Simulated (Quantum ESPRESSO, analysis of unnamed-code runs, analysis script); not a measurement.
**V_O in Al2O3 (R-3c): levels at two cutoffs (Quantum ESPRESSO)**

Aim: the levels and formation energies of V_O in Al2O3 (R-3c), first at a low plane-wave cutoff, which gives cheap structures, then at a higher one. The model is a cell of 80 host atoms with 1 O taken out.

Main program and level: Quantum ESPRESSO 7.5; two cutoffs on one cell.

## (1) The structure

The cell holds 79 atoms: 32 Al and 47 O. Cell: a = 10.292 Å, b = 10.292 Å, c = 10.292 Å, α = 55.4°, β = 55.4°, γ = 55.4°. It derives from Al2O3 (space group R-3c). Nearest the centre at fractional (0.625, 0.278, 0.472): Al2 at 1.86 Å, Al41 at 1.86 Å, Al52 at 1.98 Å, Al53 at 1.98 Å, O79 at 2.53 Å, O16 at 2.53 Å, O57 at 2.63 Å, O18 at 2.63 Å.

As a file:

```
CELL_PARAMETERS angstrom
4.77998 2.75972 8.68628
-4.77998 2.75972 8.68628
0.00000 -5.51945 8.68628
ATOMIC_POSITIONS crystal
Al 0.32393 0.32393 0.32393
Al 0.42607 0.42607 0.42607
Al 0.07393 0.07393 0.07393
Al 0.17607 0.17607 0.17607
O 0.22218 0.02782 0.37500
O 0.47218 0.12500 0.27782
O 0.02782 0.37500 0.22218
O 0.37500 0.22218 0.02782
O 0.12500 0.27782 0.47218
O 0.27782 0.47218 0.12500
Al 0.32393 0.32393 0.82393
Al 0.42607 0.42607 0.92607
Al 0.07393 0.07393 0.57393
Al 0.17607 0.17607 0.67607
O 0.22218 0.02782 0.87500
O 0.47218 0.12500 0.77782
O 0.02782 0.37500 0.72218
O 0.37500 0.22218 0.52782
O 0.12500 0.27782 0.97218
O 0.27782 0.47218 0.62500
Al 0.32393 0.82393 0.32393
Al 0.42607 0.92607 0.42607
Al 0.07393 0.57393 0.07393
Al 0.17607 0.67607 0.17607
O 0.22218 0.52782 0.37500
O 0.47218 0.62500 0.27782
O 0.02782 0.87500 0.22218
O 0.37500 0.72218 0.02782
O 0.12500 0.77782 0.47218
O 0.27782 0.97218 0.12500
Al 0.32393 0.82393 0.82393
Al 0.42607 0.92607 0.92607
Al 0.07393 0.57393 0.57393
Al 0.17607 0.67607 0.67607
O 0.22218 0.52782 0.87500
O 0.47218 0.62500 0.77782
O 0.02782 0.87500 0.72218
O 0.37500 0.72218 0.52782
O 0.12500 0.77782 0.97218
O 0.27782 0.97218 0.62500
Al 0.82393 0.32393 0.32393
Al 0.92607 0.42607 0.42607
Al 0.57393 0.07393 0.07393
Al 0.67607 0.17607 0.17607
O 0.72218 0.02782 0.37500
O 0.97218 0.12500 0.27782
O 0.52782 0.37500 0.22218
O 0.87500 0.22218 0.02782
O 0.77782 0.47218 0.12500
Al 0.82393 0.32393 0.82393
Al 0.92607 0.42607 0.92607
Al 0.57393 0.07393 0.57393
Al 0.67607 0.17607 0.67607
O 0.72218 0.02782 0.87500
O 0.97218 0.12500 0.77782
O 0.52782 0.37500 0.72218
O 0.87500 0.22218 0.52782
O 0.62500 0.27782 0.97218
O 0.77782 0.47218 0.62500
Al 0.82393 0.82393 0.32393
Al 0.92607 0.92607 0.42607
Al 0.57393 0.57393 0.07393
Al 0.67607 0.67607 0.17607
O 0.72218 0.52782 0.37500
O 0.97218 0.62500 0.27782
O 0.52782 0.87500 0.22218
O 0.87500 0.72218 0.02782
O 0.62500 0.77782 0.47218
O 0.77782 0.97218 0.12500
Al 0.82393 0.82393 0.82393
Al 0.92607 0.92607 0.92607
Al 0.57393 0.57393 0.57393
Al 0.67607 0.67607 0.67607
O 0.72218 0.52782 0.87500
O 0.97218 0.62500 0.77782
O 0.52782 0.87500 0.72218
O 0.87500 0.72218 0.52782
O 0.62500 0.77782 0.97218
O 0.77782 0.97218 0.62500
```

Known beforehand: the electronic dielectric constant, (3.30, 3.30, 3.26) along x, y and z, and the static one, (9.71, 9.71, 11.85) along x, y and z, from a response run on this crystal (DFPT, PBEsol, ph.x of Quantum ESPRESSO) at that run's own cell.

The cell's shortest repeat is 9.6 Å.

## (2) The charge states at 27 Ry

Each charge needs its own total energy at its own relaxed structure. The atoms start from small random displacements, which break the symmetry of the ideal sites. A uniform background keeps charged cells neutral.

Method: Quantum ESPRESSO plane-wave DFT, PBEsol, GBRV 1.5 PBEsol potentials. One state in full; the table below says how the others differ.

The input, pw.in:

```
&CONTROL
  calculation = 'relax'
  prefix = 'pwscf'
  outdir = './tmp'
  pseudo_dir = './pseudo'
  tprnfor = .true.
  disk_io = 'low'
  nstep = 70
  forc_conv_thr = 0.00097
  etot_conv_thr = 0.0001
/
&SYSTEM
  ibrav = 0
  nat = 79
  ntyp = 2
  ecutwfc = 27
  ecutrho = 216
  nbnd = 194
  occupations = 'fixed'
  nspin = 2
  starting_magnetization(1) = 0.1667
  starting_magnetization(2) = 0.0833
  tot_magnetization = 1
  tot_charge = -1
  nosym = .true.
/
&ELECTRONS
  conv_thr = 8d-08
  electron_maxstep = 100
  mixing_beta = 0.3
/
&IONS
  ion_dynamics = 'bfgs'
/
ATOMIC_SPECIES
Al    26.9815 al_pbesol_v1.uspp.F.UPF
O     15.9990 o_pbesol_v1.2.uspp.F.UPF
CELL_PARAMETERS angstrom
   4.7799813494    2.7597235716    8.6862846280
  -4.7799813494    2.7597235716    8.6862846280
   0.0000000000   -5.5194471434    8.6862846280
ATOMIC_POSITIONS crystal
Al     0.3269757446    0.3260142010    0.3243855255
Al     0.4298176870    0.4199778863    0.4269452361
[... 13 atom lines left out ...]
O      0.4731061894    0.1205751157    0.7763776064
[... 1 atom line left out ...]
O      0.3778385961    0.2250528469    0.5274975239
[... 22 atom lines left out ...]
Al     0.8265627471    0.3182890365    0.3278037014
[... 3 atom lines left out ...]
O      0.7218283658    0.0293891263    0.3696034805
[... 1 atom line left out ...]
O      0.5288474154    0.3801107858    0.2170603353
[... 4 atom lines left out ...]
Al     0.5771146961    0.0712145730    0.5696726254
Al     0.6801947763    0.1734035101    0.6716734652
[... 2 atom lines left out ...]
O      0.5244475259    0.3718520384    0.7278780691
O      0.8735750632    0.2174687216    0.5293252144
[... 6 atom lines left out ...]
O      0.7226073925    0.5258370408    0.3804917258
[... 14 atom lines left out ...]
O      0.7733784350    0.9711860965    0.6253686035
K_POINTS crystal
1
0.25 0.25 0.25 1.0
```

The input, pp_potential.in:

```
&INPUTPP
  prefix = 'pwscf'
  outdir = './tmp'
  filplot = 'potential.dat'
  plot_num = 11
/
&PLOT
  nfile = 1
  filepp(1) = 'potential.dat'
  iflag = 3
  output_format = 6
  fileout = 'potential.cube'
/
```

Command:

```
$ OMP_NUM_THREADS=1 mpirun -n 2 pw.x -in pw.in > pw.out
$ OMP_NUM_THREADS=1 mpirun -n 2 pp.x -in pp_potential.in > pp_potential.out
```

Log:

```text
[shortened: banners, details of potentials and solvers, and blank lines are left out]
     Message from routine setup:
     the system is metallic, specify occupations
     bravais-lattice index     =            0
     lattice parameter (alat)  =      19.4482  a.u.
     unit-cell volume          =    4639.5269 (a.u.)^3
     number of atoms/cell      =           79
     number of atomic types    =            2
     number of electrons       =       379.00 (up: 190.00, down: 189.00)
     number of Kohn-Sham states=          194
     kinetic-energy cutoff     =      27.0000  Ry
     charge density cutoff     =     216.0000  Ry
     scf convergence threshold =      8.0E-08
     mixing beta               =       0.3000
     number of iterations used =            8  plain     mixing
     energy convergence thresh.=      1.0E-04
     force convergence thresh. =      9.7E-04
     Exchange-correlation= SLA  PW   PSX  PSC
                           (   1   4  10   8   0   0   0)
[...]
k =-0.0000 0.0000 0.2962 ( 10941 PWs)   bands (ev):
   -11.7209 -11.2073 -10.7761 -10.7640 -10.7404 -10.7088 -10.6717 -10.6192
[...]
highest occupied, lowest unoccupied level (ev):    13.6677   13.7308
!    total energy              =   -1736.37498600 Ry
     estimated scf accuracy    <          2.2E-10 Ry
[...]
total magnetization       =     1.00 Bohr mag/cell
     absolute magnetization    =     1.02 Bohr mag/cell
     convergence has been achieved in   7 iterations
     Forces acting on atoms (cartesian axes, Ry/au):
     atom    1 type  1   force =     0.00002595    0.00025646   -0.00071612
[...]
Total force =     0.004266     Total SCF correction =     0.000042
[...]
bfgs converged in  11 scf cycles and  10 bfgs steps
[...]
End of BFGS Geometry Optimization
     Final energy             =   -1736.3749859994 Ry
[...]
ATOMIC_POSITIONS (crystal)
Al               0.3246148962        0.3243772942        0.3245249682
[...]
JOB DONE.
```

Wall time 27 min (2 MPI ranks of Intel Xeon Platinum 8259CL at 2.50GHz (Skylake/Cascade Lake), shared host); peak memory 1.4 GiB; 54 min of CPU time.

The runs, on 2 MPI ranks of Intel Xeon Platinum 8259CL at 2.50GHz (Skylake/Cascade Lake), shared host:

| charge | moment held (μB) | k-points | occupations | outcome | force calls | largest force component (eV/Å) | time |
| --- | --- | --- | --- | --- | --- | --- | --- |
| 0 | no spin | one point at (¼, ¼, ¼) | fixed | converged | 11 | 0.023 | 12 min |
| −1 | 1 | one point at (¼, ¼, ¼) | fixed | converged | 11 | 0.022 | 27 min |
| +1 | 1 | one point at (¼, ¼, ¼) | fixed | converged | 11 | 0.025 | 28 min |
| +2 | no spin | one point at (¼, ¼, ¼) | fixed | converged | 13 | 0.024 | 16 min |

## (3) The charge states at 40 Ry

Each charge needs its own total energy at its own relaxed structure. These runs start from structures relaxed at a lower cutoff in the same cell. A uniform background keeps charged cells neutral.

Method: Quantum ESPRESSO plane-wave DFT, PBEsol, GBRV 1.5 PBEsol potentials. One state in full; the table below says how the others differ.

The input, pw.in:

```
&CONTROL
  calculation = 'relax'
  prefix = 'pwscf'
  outdir = './tmp'
  pseudo_dir = './pseudo'
  tprnfor = .true.
  disk_io = 'low'
  nstep = 70
  forc_conv_thr = 0.00097
  etot_conv_thr = 0.0001
/
&SYSTEM
  ibrav = 0
  nat = 79
  ntyp = 2
  ecutwfc = 40
  ecutrho = 324
  nbnd = 194
  occupations = 'fixed'
  nspin = 2
  starting_magnetization(1) = 0.1667
  starting_magnetization(2) = 0.0833
  tot_magnetization = 1
  tot_charge = -1
  nosym = .true.
/
&ELECTRONS
  conv_thr = 8d-08
  electron_maxstep = 100
  mixing_beta = 0.3
/
&IONS
  ion_dynamics = 'bfgs'
/
ATOMIC_SPECIES
Al    26.9815 al_pbesol_v1.uspp.F.UPF
O     15.9990 o_pbesol_v1.2.uspp.F.UPF
CELL_PARAMETERS angstrom
   4.7799813494    2.7597235716    8.6862846280
  -4.7799813494    2.7597235716    8.6862846280
   0.0000000000   -5.5194471434    8.6862846280
ATOMIC_POSITIONS crystal
Al     0.3246148962    0.3243772942    0.3245249682
Al     0.4393982458    0.4174157576    0.4277618788
[... 13 atom lines left out ...]
O      0.4741542879    0.1257303772    0.7750433584
[... 1 atom line left out ...]
O      0.3754621493    0.2200836040    0.5279810140
[... 22 atom lines left out ...]
Al     0.8129535014    0.3214724940    0.3313756625
[... 3 atom lines left out ...]
O      0.7230500469    0.0284665305    0.3745376679
[... 1 atom line left out ...]
O      0.5299260945    0.3738423206    0.2210759887
[... 4 atom lines left out ...]
Al     0.5735767156    0.0728864034    0.5736585688
Al     0.6777353702    0.1754331981    0.6760077231
[... 2 atom lines left out ...]
O      0.5284220354    0.3742673621    0.7209435151
O      0.8759456753    0.2209798307    0.5290929444
[... 6 atom lines left out ...]
O      0.7219649990    0.5280106045    0.3752345417
[... 14 atom lines left out ...]
O      0.7772528978    0.9741679238    0.6232149631
K_POINTS crystal
1
0.25 0.25 0.25 1.0
```

pp_potential.in is that of step 2.

Log:

```text
[shortened: banners, details of potentials and solvers, and blank lines are left out]
[banner, memory and clock lines left out]
     Message from routine setup:
     the system is metallic, specify occupations
     bravais-lattice index     =            0
     lattice parameter (alat)  =      19.4482  a.u.
     unit-cell volume          =    4639.5269 (a.u.)^3
     number of atoms/cell      =           79
     number of atomic types    =            2
     number of electrons       =       379.00 (up: 190.00, down: 189.00)
     number of Kohn-Sham states=          194
     kinetic-energy cutoff     =      40.0000  Ry
     charge density cutoff     =     324.0000  Ry
     scf convergence threshold =      8.0E-08
     mixing beta               =       0.3000
     number of iterations used =            8  plain     mixing
     energy convergence thresh.=      1.0E-04
     force convergence thresh. =      9.7E-04
     Exchange-correlation= SLA  PW   PSX  PSC
[...]
Self-consistent Calculation
[...]
k =-0.0000 0.0000 0.2962 ( 19818 PWs)   bands (ev):
   -11.6907 -11.1740 -10.7394 -10.7268 -10.7037 -10.6709 -10.6336 -10.5823
[...]
k =-0.0000 0.0000 0.2962 ( 19818 PWs)   bands (ev):
   -11.6753 -11.1593 -10.7255 -10.7130 -10.6903 -10.6572 -10.6197 -10.5670
[...]
highest occupied, lowest unoccupied level (ev):    13.7007   13.7659
!    total energy              =   -1737.66142711 Ry
[...]
convergence has been achieved in   6 iterations
     Forces acting on atoms (cartesian axes, Ry/au):
     atom    1 type  1   force =     0.00007074   -0.00000138   -0.00016622
[...]
Total force =     0.002760     Total SCF correction =     0.000071
[...]
bfgs converged in   3 scf cycles and   2 bfgs steps
[...]
End of BFGS Geometry Optimization
     Final energy             =   -1737.6614271149 Ry
[...]
ATOMIC_POSITIONS (crystal)
Al               0.3246231170        0.3243518694        0.3244919142
[key lines of the parts left out:]
total magnetization       =     1.00 Bohr mag/cell
```

Run time: 13 min. Hardware: 2 MPI ranks; peak memory 2.5 GiB.

The runs, on 2 MPI ranks of Intel Xeon Platinum 8259CL at 2.50GHz (Skylake/Cascade Lake), shared host:

| charge | moment held (μB) | k-points | occupations | outcome | force calls | largest force component (eV/Å) | time |
| --- | --- | --- | --- | --- | --- | --- | --- |
| 0 | no spin | one point at (¼, ¼, ¼) | fixed | converged | 2 | 0.025 | 4.2 min |
| −1 | 1 | one point at (¼, ¼, ¼) | fixed | converged | 3 | 0.016 | 13 min |
| +1 | 1 | one point at (¼, ¼, ¼) | fixed | converged | 3 | 0.016 | 13 min |
| +2 | no spin | one point at (¼, ¼, ¼) | fixed | converged | 3 | 0.018 | 6.6 min |

## (4) Corrections

A charged cell interacts with its periodic copies and the background. The energy of a point charge, screened by the host's static dielectric constant, removes the leading part. The potential at far atoms (Gaussian weight of 0.7 Å), less the host's and less the model's, gives a shift, which enters times the charge. Each cutoff has its own host run, band edges and elemental references.

The cutoff of 27 Ry, by state, in eV:

```
charge  moment (μB)  energy over the host, electrons at the valence top  point-charge term  shift at far sites  its spread  correction
    −1            1                                             449.135              0.227              -0.029       0.023       0.256
     0            0                                             442.895              0.000              -0.108       0.017       0.000
    +1            1                                             440.059              0.227              -0.157       0.035       0.070
    +2            0                                             437.253              0.908              -0.204       0.084       0.499
```

The cutoff of 40 Ry, by state, in eV:

```csv
charge,moment (μB),"energy over the host, electrons at the valence top",point-charge term,shift at far sites,its spread,correction
−1,1,449.549,0.227,-0.030,0.023,0.257
0,0,443.273,0.000,-0.108,0.017,0.000
+1,1,440.440,0.227,-0.157,0.036,0.070
+2,0,437.642,0.908,-0.204,0.084,0.501
```

## (5) Side by side

Gap and levels in eV, each from its own valence top; in brackets without the correction:

| cutoff | gap | (+2/+1) | (+1/0) | (0/−1) |
| --- | --- | --- | --- | --- |
| 27 Ry | 5.941 | 2.376 (2.806) | 2.767 (2.836) | 6.496 (6.239) |
| 40 Ry | 5.988 | 2.368 (2.798) | 2.763 (2.834) | 6.532 (6.275) |

Formation energies in eV, Fermi level at the valence top, the exchanged atoms taken from or given to their elements:

```
charge   27 Ry   40 Ry  difference
    +2   1.696   1.692      -0.004
    +1   4.072   4.060      -0.012
     0   6.838   6.823      -0.015
    −1  13.334  13.356       0.022
```

## (6) What came out

| Quantity | Value |
| --- | --- |
| difference in the gap | 0.047 eV |
| largest difference in a level | 0.036 eV |
| largest difference in a formation energy | 0.022 eV |

The corrected levels differ by at most 0.036 eV, at (0/−1), the gaps by 0.047 eV and the formation energies by 0.022 eV. The cutoff of 27 Ry gives (+2/+1) at 2.38 and (+1/0) at 2.77 eV above the valence top, in a gap of 5.94 eV (charges −1 to +2 were run). The cutoff of 40 Ry gives (+2/+1) at 2.37 and (+1/0) at 2.76 eV above the valence top, in a gap of 5.99 eV (charges −1 to +2 were run). From the first structures the second relaxations gained at most 0.002 eV. The remarks that follow take the numbers of the cutoff of 40 Ry. Of the steps between neighbouring charges, (0/−1) (6.53 eV) lies outside the gap. Where such a step puts a carrier into a host band, it costs more at these k-points than at the band edge (no band-filling term is applied), and its value means little; where the carrier stays bound, the too small gap or a large relaxation puts the step outside. At charge −1 the highest filled level, taken at these k-points, reaches the height of the host's conduction bottom or passes it, so a bound state there is at best a resonance with the band. The potential shift scatters over the far sites; times the charge that is up to 0.17 eV, a measure of how far the corrections hold. Under Al-rich conditions the lowest formation energy of the charges run is negative for Fermi levels from 0.00 to 1.74 eV. The elemental reference is the O2 molecule, taken at 0 K, with no correction of the binding and no zero-point energy. Core time for the states listed: 2.7 h with the cutoff of 27 Ry, from displaced ideal sites, 75 min with the cutoff of 40 Ry from relaxed ones, on shared hosts. Two cutoffs alone don't show that the higher one is converged. Keep in mind: one k-point off the zone centre stands for the whole zone; PBEsol makes the gap too small and tends to spread out bound carriers.

[Logs are printed without paths, hosts, clocks, repeated set-up lines and the standing remarks that a program may print on its own settings, such as how far it seeks lower states.]

[Hosts, paths, dates, database ids (printed as entryN), source tags and the programs' standing remarks are cut or masked in the printed files.]

[Where a table of states has a column of steps, it counts the stored structures, which are thinned; the runs took as many ionic steps or more.]

[For some hosts the program warned that the k-mesh of the response run may be too coarse for force constants and the static dielectric constant; such warnings are not shown here.]
